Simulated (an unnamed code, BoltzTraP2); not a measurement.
# Band extrema and thermoelectric coefficients of CrO3, part 2 of 5

Aim: where do the bands of CrO3 have their extrema, how heavy are electrons and holes, and what Seebeck coefficient follows?

unnamed code; DFT PBEsol, scalar-relativistic, plane waves, PAW.

So far, gap on the ground-state mesh (eV): step 2 (a first look on a coarse mesh) 1.60; step 3 (relaxing cell and atoms, k-mesh 6×6×6) 1.74.

**4. Relaxing the structure**

Band edges move by tens of meV for each per cent of volume, so cell and ions are relaxed before anything is read from the bands.

input.yaml

```yaml
crystal:
  lattice:
    - [3.0400184816, 0.0, 0.0]
    - [0.0, 4.1804022615, 2.498116318]
    - [0.0, -4.1804022615, 2.498116318]
  atoms:
    - { symbol: Cr, position: [0.0, 0.8580990888, 0.8580990888] }
    - { symbol: O, position: [0.5, 0.0355398485, 0.0355398485] }
    - { symbol: O, position: [0.0, 0.5199147354, 0.8207253273] }
    - { symbol: O, position: [0.0, 0.8207253273, 0.5199147354] }
kpoints:
  mp_grid: { grid: [10, 6, 6] }
hamiltonian:
  xc: pbesol
scf:
  occupations: { method: gaussian, width: 0.02 }
output:
  forces: true
  stress: true
  eigenvalues: true
  write_density: true
  write_potential: true
  elf: true
  volumetric_format: npy
relax:
  adjacent_minimum: "off"
  f_tol: 0.005
  max_steps: 80
  cell: { stress_tol: 0.05 }
```

On the command line:

```
$ dft run input.yaml --threads 2 --pin off --max-ram 5120MiB --backend cpu --events-out ev --progress --plain --runs-dir out
```

Numbers of over 12 decimals in the logs are rounded to 6 here.

The program printed:

```text
[...]
Crystal: 4 atoms, lattice volume = 63.495 Å³
Basis set: ecut = 420 eV, 1235 PW (Γ), exchange–correlation on 48×72×72 points (8 copies of the dense FFT grid, shifted against one another)
Bands: 20, of which v1, the nominal top of the filled ones, is band 16 counted from 1 (15 counted from 0)
Symmetry: 4 space group operations
[...]
k-points: 78 of 360 (time reversal used)
[...]
SCF iter   1: F=—  HF=-5030.393787 eV  |F-HF|=—  |Δ(HF+E_count)|=         —  Δρ=1.15e-2  dr2=5.88e-2  ethr=1.77e-3  ⟨swp⟩=6.1  Hψ=7270  notcnv=0
[...]
SCF iter   8: F=-5030.375648 eV  HF=-5030.375648 eV  |F-HF|=6.10e-9  |Δ(HF+E_count)|=   8.16e-7  Δρ=9.41e-6  dr2=3.95e-8  ethr=3.13e-10  ⟨swp⟩=9.0  Hψ=10621  notcnv=0
SCF 1 converged in 8 iterations: F = -5030.375648 eV  dr2 = 3.95e-8
[...]
relax step   1: F+E_penalty+E_count = -5030.37564811 eV  Δ(F+E_penalty+E_count) = +0.000e0 eV  max|allowed force component| = 6.006e-3 eV/Å  Δτ_max = 0.0000 Å  P = +0.022 GPa  Ω = 63.495 Å³  (8 SCF iters, dr2 threshold 1.00e-7 eV, accepted)
Crystal: 4 atoms, lattice volume = 63.675 Å³
Basis set: ecut = 420 eV, 1239 PW (Γ), exchange–correlation on 48×72×72 points (8 copies of the dense FFT grid, shifted against one another)
[...]
SCF iter   6: F=-5030.375512 eV  HF=-5030.375512 eV  |F-HF|=2.54e-9  |Δ(HF+E_count)|=   3.84e-7  Δρ=6.94e-6  dr2=1.57e-8  ethr=4.60e-10  ⟨swp⟩=6.0  Hψ=9861  notcnv=0
SCF 2 converged in 6 iterations: F = -5030.375512 eV  dr2 = 1.57e-8
relax step   2: F+E_penalty+E_count = -5030.37551182 eV  Δ(F+E_penalty+E_count) = +1.363e-4 eV  max|allowed force component| = 6.082e-3 eV/Å  Δτ_max = 0.0062 Å  P = +0.012 GPa  Ω = 63.675 Å³  energy of the carried Pulay correction = -7.089e-4 eV  (6 SCF iters, dr2 threshold 1.47e-7 eV, accepted)
Crystal: 4 atoms, lattice volume = 63.989 Å³
[...]
SCF iter   7: F=-5030.375135 eV  HF=-5030.375135 eV  |F-HF|=8.78e-9  |Δ(HF+E_count)|=   6.98e-8  Δρ=6.66e-6  dr2=1.15e-8  ethr=2.32e-10  ⟨swp⟩=7.1  Hψ=8833  notcnv=0
SCF 3 converged in 7 iterations: F = -5030.375135 eV  dr2 = 1.15e-8
relax step   3: F+E_penalty+E_count = -5030.37513512 eV  Δ(F+E_penalty+E_count) = +3.767e-4 eV  max|allowed force component| = 2.936e-2 eV/Å  Δτ_max = 0.0200 Å  P = +0.055 GPa  Ω = 63.989 Å³  energy of the carried Pulay correction = -1.938e-3 eV  (7 SCF iters, dr2 threshold 7.42e-8 eV, accepted)
[... from here on, the SCF cycles and remarks between the steps are left out ...]
relax step   4: F+E_penalty+E_count = -5030.37594240 eV  Δ(F+E_penalty+E_count) = -8.073e-4 eV  max|allowed force component| = 1.073e-2 eV/Å  Δτ_max = 0.0028 Å  P = -0.001 GPa  Ω = 63.808 Å³  energy of the carried Pulay correction = -1.231e-3 eV  (6 SCF iters, dr2 threshold 5.39e-8 eV, accepted)
relax step   5: F+E_penalty+E_count = -5030.37675066 eV  Δ(F+E_penalty+E_count) = -8.083e-4 eV  max|allowed force component| = 6.575e-3 eV/Å  Δτ_max = 0.0049 Å  P = -0.010 GPa  Ω = 63.614 Å³  energy of the carried Pulay correction = -4.702e-4 eV  (7 SCF iters, dr2 threshold 7.20e-9 eV, accepted)
relax step   6: F+E_penalty+E_count = -5030.37682443 eV  Δ(F+E_penalty+E_count) = -7.377e-5 eV  max|allowed force component| = 3.672e-3 eV/Å  Δτ_max = 0.0007 Å  P = -0.002 GPa  Ω = 63.596 Å³  energy of the carried Pulay correction = -3.995e-4 eV  (6 SCF iters, dr2 threshold 2.70e-9 eV, accepted)
relax step   7: F+E_penalty+E_count = -5030.37924790 eV  Δ(F+E_penalty+E_count) = -2.423e-3 eV  max|allowed force component| = 3.502e-3 eV/Å  Δτ_max = 0.0000 Å  P = +0.050 GPa  Ω = 63.596 Å³  stress off target by 2.76e-1 GPa  SCF on the basis re-selected at this cell (its energy is not comparable with the rows above)  (7 SCF iters)
relax step   8: F+E_penalty+E_count = -5030.38115906 eV  Δ(F+E_penalty+E_count) = -1.911e-3 eV  max|allowed force component| = 5.815e-3 eV/Å  Δτ_max = 0.0219 Å  P = +0.056 GPa  Ω = 63.515 Å³  energy of the carried Pulay correction = +1.552e-4 eV  (7 SCF iters, dr2 threshold 1.90e-7 eV, accepted)
relax step   9: F+E_penalty+E_count = -5030.35433060 eV  Δ(F+E_penalty+E_count) = +2.683e-2 eV  max|allowed force component| = 6.684e-1 eV/Å  Δτ_max = 0.0528 Å  P = +0.446 GPa  Ω = 64.012 Å³  energy of the carried Pulay correction = -1.898e-3 eV  (8 SCF iters, dr2 threshold 5.58e-8 eV, rejected (line search))
relax step  10: F+E_penalty+E_count = -5030.38084568 eV  Δ(F+E_penalty+E_count) = +3.134e-4 eV  max|allowed force component| = 3.279e-3 eV/Å  Δτ_max = 0.0075 Å  P = +0.015 GPa  Ω = 63.674 Å³  energy of the carried Pulay correction = -5.281e-4 eV  (10 SCF iters, accepted)
relax step  11: F+E_penalty+E_count = -5030.38067350 eV  Δ(F+E_penalty+E_count) = +1.722e-4 eV  max|allowed force component| = 8.565e-3 eV/Å  Δτ_max = 0.0089 Å  P = +0.032 GPa  Ω = 63.730 Å³  energy of the carried Pulay correction = -8.213e-4 eV  (7 SCF iters, dr2 threshold 1.03e-8 eV, accepted)
relax step  12: F+E_penalty+E_count = -5030.38075378 eV  Δ(F+E_penalty+E_count) = -8.028e-5 eV  max|allowed force component| = 4.643e-3 eV/Å  Δτ_max = 0.0008 Å  P = -0.020 GPa  Ω = 63.712 Å³  energy of the carried Pulay correction = -7.442e-4 eV  (6 SCF iters, dr2 threshold 4.59e-9 eV, accepted)
relax step  13: F+E_penalty+E_count = -5030.38368388 eV  Δ(F+E_penalty+E_count) = -2.930e-3 eV  max|allowed force component| = 5.895e-3 eV/Å  Δτ_max = 0.0000 Å  P = +0.046 GPa  Ω = 63.712 Å³  stress off target by 2.86e-1 GPa  SCF on the basis re-selected at this cell (its energy is not comparable with the rows above)  (8 SCF iters)
relax step  14: F+E_penalty+E_count = -5030.38533528 eV  Δ(F+E_penalty+E_count) = -1.651e-3 eV  max|allowed force component| = 4.458e-3 eV/Å  Δτ_max = 0.0237 Å  P = +0.040 GPa  Ω = 63.777 Å³  energy of the carried Pulay correction = -3.833e-4 eV  (7 SCF iters, dr2 threshold 2.04e-7 eV, accepted)
relax step  15: F+E_penalty+E_count = -5030.38505836 eV  Δ(F+E_penalty+E_count) = +2.769e-4 eV  max|allowed force component| = 1.364e-2 eV/Å  Δτ_max = 0.0106 Å  P = +0.003 GPa  Ω = 63.906 Å³  energy of the carried Pulay correction = -9.578e-4 eV  (7 SCF iters, dr2 threshold 3.56e-8 eV, accepted)
relax step  16: F+E_penalty+E_count = -5030.38321505 eV  Δ(F+E_penalty+E_count) = +1.843e-3 eV  max|allowed force component| = 4.107e-1 eV/Å  Δτ_max = 0.0067 Å  P = +0.139 GPa  Ω = 63.902 Å³  energy of the carried Pulay correction = -9.437e-4 eV  (7 SCF iters, dr2 threshold 1.16e-8 eV, rejected (line search))
[...]
relax step  28: F+E_penalty+E_count = -5030.39448195 eV  Δ(F+E_penalty+E_count) = -1.981e-3 eV  max|allowed force component| = 2.015e-3 eV/Å  Δτ_max = 0.0000 Å  P = +0.055 GPa  Ω = 64.248 Å³  stress off target by 2.21e-1 GPa  SCF on the basis re-selected at this cell (its energy is not comparable with the rows above)  (7 SCF iters)
relax step  29: F+E_penalty+E_count = -5030.39499363 eV  Δ(F+E_penalty+E_count) = -5.117e-4 eV  max|allowed force component| = 2.113e-2 eV/Å  Δτ_max = 0.0223 Å  P = +0.132 GPa  Ω = 64.331 Å³  energy of the carried Pulay correction = -4.363e-4 eV  (7 SCF iters, dr2 threshold 1.22e-7 eV, accepted)
relax step  30: F+E_penalty+E_count = -5030.39430308 eV  Δ(F+E_penalty+E_count) = +6.906e-4 eV  max|allowed force component| = 1.079e-1 eV/Å  Δτ_max = 0.0039 Å  P = -0.518 GPa  Ω = 64.378 Å³  energy of the carried Pulay correction = -6.247e-4 eV  (6 SCF iters, dr2 threshold 7.81e-8 eV, rejected (line search))
relax step  31: F+E_penalty+E_count = -5030.39476171 eV  Δ(F+E_penalty+E_count) = +2.319e-4 eV  max|allowed force component| = 7.170e-4 eV/Å  Δτ_max = 0.0004 Å  P = +0.025 GPa  Ω = 64.397 Å³  energy of the carried Pulay correction = -7.003e-4 eV  (9 SCF iters, accepted)
relax step  32: F+E_penalty+E_count = -5030.39623434 eV  Δ(F+E_penalty+E_count) = -1.473e-3 eV  max|allowed force component| = 8.856e-4 eV/Å  Δτ_max = 0.0000 Å  P = +0.046 GPa  Ω = 64.397 Å³  stress off target by 1.83e-1 GPa  SCF on the basis re-selected at this cell (its energy is not comparable with the rows above)  (7 SCF iters)
relax step  33: F+E_penalty+E_count = -5030.39570891 eV  Δ(F+E_penalty+E_count) = +5.254e-4 eV  max|allowed force component| = 9.716e-3 eV/Å  Δτ_max = 0.0158 Å  P = +0.035 GPa  Ω = 64.663 Å³  energy of the carried Pulay correction = -1.148e-3 eV  (7 SCF iters, dr2 threshold 8.39e-8 eV, accepted)
relax step  34: F+E_penalty+E_count = -5030.39545990 eV  Δ(F+E_penalty+E_count) = +2.490e-4 eV  max|allowed force component| = 4.096e-2 eV/Å  Δτ_max = 0.0008 Å  P = -0.005 GPa  Ω = 64.724 Å³  energy of the carried Pulay correction = -1.392e-3 eV  (6 SCF iters, dr2 threshold 7.00e-9 eV, rejected (line search))
relax step  35: F+E_penalty+E_count = -5030.39558387 eV  Δ(F+E_penalty+E_count) = +1.250e-4 eV  max|allowed force component| = 1.067e-3 eV/Å  Δτ_max = 0.0004 Å  P = +0.010 GPa  Ω = 64.696 Å³  energy of the carried Pulay correction = -1.279e-3 eV  (8 SCF iters, accepted)
relax step  36: F+E_penalty+E_count = -5030.39730020 eV  Δ(F+E_penalty+E_count) = -1.716e-3 eV  max|allowed force component| = 1.559e-3 eV/Å  Δτ_max = 0.0000 Å  P = +0.027 GPa  Ω = 64.696 Å³  stress off target by 1.38e-1 GPa  SCF on the basis re-selected at this cell (its energy is not comparable with the rows above)  (8 SCF iters)
relax step  37: F+E_penalty+E_count = -5030.39656026 eV  Δ(F+E_penalty+E_count) = +7.399e-4 eV  max|allowed force component| = 3.051e-3 eV/Å  Δτ_max = 0.0080 Å  P = +0.005 GPa  Ω = 64.954 Å³  energy of the carried Pulay correction = -1.086e-3 eV  (6 SCF iters, dr2 threshold 4.78e-8 eV, accepted)
relax step  38: F+E_penalty+E_count = -5030.39614857 eV  Δ(F+E_penalty+E_count) = +4.117e-4 eV  max|allowed force component| = 9.366e-4 eV/Å  Δτ_max = 0.0032 Å  P = +0.003 GPa  Ω = 65.057 Å³  energy of the carried Pulay correction = -1.528e-3 eV  (8 SCF iters, accepted)
relax step  39: F+E_penalty+E_count = -5030.39796731 eV  Δ(F+E_penalty+E_count) = -1.819e-3 eV  max|allowed force component| = 1.061e-3 eV/Å  Δτ_max = 0.0000 Å  P = +0.016 GPa  Ω = 65.057 Å³  stress off target by 9.96e-2 GPa  SCF on the basis re-selected at this cell (its energy is not comparable with the rows above)  (8 SCF iters)
relax step  40: F+E_penalty+E_count = -5030.39738588 eV  Δ(F+E_penalty+E_count) = +5.814e-4 eV  max|allowed force component| = 9.843e-3 eV/Å  Δτ_max = 0.0083 Å  P = +0.019 GPa  Ω = 65.241 Å³  energy of the carried Pulay correction = -7.850e-4 eV  (7 SCF iters, dr2 threshold 2.48e-8 eV, accepted)
relax step  41: F+E_penalty+E_count = -5030.39728632 eV  Δ(F+E_penalty+E_count) = +9.956e-5 eV  max|allowed force component| = 1.036e-3 eV/Å  Δτ_max = 0.0004 Å  P = +0.001 GPa  Ω = 65.266 Å³  energy of the carried Pulay correction = -8.862e-4 eV  (6 SCF iters, dr2 threshold 6.06e-9 eV, accepted)
relax step  42: F+E_penalty+E_count = -5030.39828067 eV  Δ(F+E_penalty+E_count) = -9.944e-4 eV  max|allowed force component| = 7.110e-4 eV/Å  Δτ_max = 0.0000 Å  P = +0.009 GPa  Ω = 65.266 Å³  stress off target by 6.91e-2 GPa  SCF on the basis re-selected at this cell (its energy is not comparable with the rows above)  (7 SCF iters)
relax step  43: F+E_penalty+E_count = -5030.39793264 eV  Δ(F+E_penalty+E_count) = +3.480e-4 eV  max|allowed force component| = 3.898e-3 eV/Å  Δτ_max = 0.0069 Å  P = +0.014 GPa  Ω = 65.373 Å³  energy of the carried Pulay correction = -4.641e-4 eV  (7 SCF iters, dr2 threshold 1.19e-8 eV, accepted)
relax step  44: F+E_penalty+E_count = -5030.39846419 eV  Δ(F+E_penalty+E_count) = -5.316e-4 eV  max|allowed force component| = 3.670e-3 eV/Å  Δτ_max = 0.0000 Å  P = +0.018 GPa  Ω = 65.373 Å³  stress off target by 5.98e-2 GPa  SCF on the basis re-selected at this cell (its energy is not comparable with the rows above)  (7 SCF iters)
relax step  45: F+E_penalty+E_count = -5030.39815039 eV  Δ(F+E_penalty+E_count) = +3.138e-4 eV  max|allowed force component| = 2.391e-3 eV/Å  Δτ_max = 0.0050 Å  P = +0.010 GPa  Ω = 65.461 Å³  energy of the carried Pulay correction = -3.760e-4 eV  (7 SCF iters, dr2 threshold 8.93e-9 eV, accepted)
[...]
SCF iter   7: F=-5030.398682 eV  HF=-5030.398682 eV  |F-HF|=4.64e-11  |Δ(HF+E_count)|=   3.82e-9  Δρ=1.33e-7  dr2=8.15e-12  ethr=1.00e-12  ⟨swp⟩=5.3  Hψ=6580  notcnv=0
SCF 46 converged in 7 iterations: F = -5030.398682 eV  dr2 = 8.15e-12
relax step  46: F+E_penalty+E_count = -5030.39868173 eV  Δ(F+E_penalty+E_count) = -5.313e-4 eV  max|allowed force component| = 2.425e-3 eV/Å  Δτ_max = 0.0000 Å  P = +0.013 GPa  Ω = 65.461 Å³  stress off target by 4.41e-2 GPa  SCF on the basis re-selected at this cell (its energy is not comparable with the rows above)  (7 SCF iters)
[...]
SCF converged after 7 iterations
Free energy (F): -5030.398682 eV
[...]
Internal energy: -5030.398682 eV  (E = F + TS)
E sigma→0 (E₀):  -5030.398682 eV
Fermi energy:    1.678142 eV
[...]
--- Forces (eV/Å), atoms counted from 1 ---
  atom   1  Cr     0.00000000     0.00000000     0.00139425
  atom   2  O      0.00000000     0.00000000     0.00069714
  atom   3  O      0.00000000    -0.00242521    -0.00104494
  atom   4  O      0.00000000     0.00242521    -0.00104494
  max |Σ_I F_I| component: 1.50e-6 eV/Å
--- Stress (GPa, compression-positive) ---
        0.003784       0.000000       0.000000
        0.000000      -0.007995       0.000000
        0.000000       0.000000       0.044095
  P = ⅓ Tr σ = 0.0133 GPa (0.133 kbar)
--- Band table (eV; the first three rows and the last of 78) ---
  k-point 0: bands = [... 12 lower, -1.3651, -1.3411, -0.1490, 0.2812, 3.5559, 3.9962, 5.7909, 5.8242]
  k-point 1: bands = [... 12 lower, -1.3568, -1.0339, -0.1202, 0.3470, 3.5694, 3.9579, 5.7674, 5.8098]
  k-point 2: bands = [... 12 lower, -1.3856, -0.6581, -0.0651, 0.4796, 3.5971, 3.8795, 5.7733, 5.7801]
  k-point 77: bands = [... 12 lower, -1.6693, -0.4578, 0.5284, 0.7729, 2.9095, 3.2561, 3.9317, 5.6710]
--- Relaxed structure (35 steps of the walk, 29 accepted, 11 SCFs on fresh bases) ---
[...]
cell:  # Å, volume = 65.4608 Å³
    - [3.056378, 0.0, 0.0]
    - [0.0, 3.604409, 2.971050]
    - [0.0, -3.604409, 2.971050]
  atoms:
    - { symbol: Cr, position: [0, 0.850967, 0.850967] }
    - { symbol: O, position: [0.5, -0.00278813, -0.00278813] }
    - { symbol: O, position: [0, 0.518342, 0.867758] }
    - { symbol: O, position: [0, 0.867758, 0.518342] }
```

Run time: 2.1 min. Hardware: 2 threads of Intel Xeon 6975P-C (Granite Rapids), shared host; peak memory 0.48 GiB; 4.1 min of CPU time.

The steps of the relaxation (22 of 46):

```csv
step,energy less that of the first step (eV),largest force component (eV/Å),pressure (GPa),volume (Å³)
1,0.0000,0.0060,0.02,63.49
3,0.0005,0.0294,0.06,63.99
5,-0.0011,0.0066,-0.01,63.61
7*,-0.0036,0.0035,0.05,63.60
10,-0.0052,0.0033,0.01,63.67
12,-0.0051,0.0046,-0.02,63.71
14,-0.0097,0.0045,0.04,63.78
16,-0.0076,0.4107,0.14,63.90
18*,-0.0125,0.0014,0.05,63.93
20,-0.0125,0.2057,0.57,64.14
22,-0.0137,0.0025,0.01,64.08
25,-0.0065,1.0336,-1.74,64.01
27,-0.0169,0.0011,0.01,64.25
29,-0.0193,0.0211,0.13,64.33
31,-0.0191,0.0007,0.03,64.40
33,-0.0201,0.0097,0.04,64.66
35,-0.0199,0.0011,0.01,64.70
37,-0.0209,0.0031,0.01,64.95
40,-0.0217,0.0098,0.02,65.24
42*,-0.0226,0.0007,0.01,65.27
44*,-0.0228,0.0037,0.02,65.37
46*,-0.0230,0.0024,0.01,65.46
```

Relaxation steps marked * repeat the geometry before them on a plane-wave basis chosen anew for their cell, so energy and pressure can jump there. Other such steps can lie between the rows shown. Relaxation steps 9, 16, 20, 25, 30, 34 were tried and not accepted.

Forces are held to the 4 operations that the run works with; a distortion that breaks them can't arise in this run.

```
     cell as run  before   after   change
           a (Å)   3.040   3.056   +0.5 %
           b (Å)   4.870   4.671   -4.1 %
           c (Å)   4.870   4.671   -4.1 %
           α (°)  118.28  101.00  -14.6 %
volume (Å³/atom)   15.87   16.37   +3.1 %
```

The atoms that moved most (Å, as changes of fractional coordinates times the final cell):

| atom | dx | dy | dz | length |
| --- | --- | --- | --- | --- |
| O2 | 0.000 | 0.000 | -0.228 | 0.228 |
| O4 | 0.000 | 0.175 | 0.135 | 0.221 |
| O3 | 0.000 | -0.175 | 0.135 | 0.221 |
| Cr1 | 0.000 | 0.000 | -0.042 | 0.042 |

The relaxed structure:

```cif
data_structure
_symmetry_space_group_name_H-M 'P 1'
_symmetry_Int_Tables_number 1
_cell_length_a 3.0564
_cell_length_b 4.6711
_cell_length_c 4.6711
_cell_angle_alpha 101.004
_cell_angle_beta 90.000
_cell_angle_gamma 90.000
_cell_volume 65.46
loop_
_atom_site_label
_atom_site_type_symbol
_atom_site_fract_x
_atom_site_fract_y
_atom_site_fract_z
_atom_site_occupancy
Cr1 Cr 0.00000 0.85097 0.85097 1
O2 O 0.50000 0.99721 0.99721 1
O3 O 0.00000 0.51834 0.86776 1
O4 O 0.00000 0.86776 0.51834 1
```

This step gave:

* free energy: -5030.3987 eV
* pressure: 0.01329 GPa
* energy per atom: -1257.5997 eV
* volume per atom: 16.37 Å³
* VBM k: 0.2, -0.5, -0.5
* gap on the ground-state mesh: 1.618 eV
* direct gap on the ground-state mesh: 2.137 eV

Valence density in the bc plane of the cell as run, not the conventional one, at fractional x = 0.000, with atoms of Cr and O within 0.2 Å of it. It is the smooth field of the valence electrons, not physical close to the nuclei.

Ten steps, logarithmic in the rise over the least value, from '_' (0 e/Å³) to '@' (18 e/Å³), each cell a mean:
```
==..____..--++##**++++##%%##
==..____..==##%%##++**@@@@%%
--..____..==**##**++##@@@@##
::..____..--======--++##**++
--..______..::::::::--++++++
==::____________..::==**##**
==..______________::==##%%##
--..______________::==**##++
..________________..--====--
____________________........
____________________________
____________________________
..__________....::..........
::..______..--====--::--====
```
Columns run along b (4.7 Å), rows up along c (4.7 Å). Atoms in or near the plane, at fractional coordinates: Cr at (0.85, 0.85), O at (0.52, 0.87), O at (0.87, 0.52).

ELF in the bc plane of the cell as run, not the conventional one, at fractional x = 0.000, with atoms of Cr and O within 0.2 Å of it. It is the smooth field of the valence electrons, not physical close to the nuclei.

Ten even steps from '_' (0.00) to '@' (0.92), each cell a mean:
```
--______==%%@@##%%##--##@@##
==______**@@%%==****++@@@@@@
::____..**@@%%**##++++@@@@##
::..____++%%@@%%##----++++--
##++..__::****++--..--++**##
%%**::____::::....--####**%%
%%**::__________..++%%**==##
%%++..__________::**@@%%%%@@
++::____________::**%%@@@@%%
..________________::++****==
______________________..____
____________..::::..________
__________::++****++..______
________..++%%%%%%##::::==--
```
Columns run along b (4.7 Å), rows up along c (4.7 Å). Atoms in or near the plane, at fractional coordinates: Cr at (0.85, 0.85), O at (0.52, 0.87), O at (0.87, 0.52).

Electrostatic potential energy in the bc plane of the cell as run, not the conventional one, at fractional x = 0.000, with atoms of Cr and O within 0.2 Å of it. With pseudopotentials it is smooth inside the atoms' cores, unlike the true potential.

Ten even steps from '0' (-43 eV) to '9' (9 eV), each cell a mean:
```
47999830143101
37999610021000
48999610241001
78999965763113
89999999986424
79999999997201
69999999995000
89999999996113
99999999999668
99999999999999
99999999999999
99999999999999
88999999998877
68999986787434
```
Columns run along b (4.7 Å; values clipped at the 3rd and 97th percentile), rows up along c (4.7 Å). Atoms in or near the plane, at fractional coordinates: Cr at (0.85, 0.85), O at (0.52, 0.87), O at (0.87, 0.52).

(Part 2 of 5 ends here.)

[Launcher and loader lines and one remark on files are left out of these logs.]

[Logs are printed without paths, hosts, clocks, repeated set-up lines and the standing remarks that a program may print on its own settings, such as how far it seeks lower states.]

[Hosts, paths, dates, database ids (printed as entryN), source tags and the programs' standing remarks are cut or masked in the printed files.]
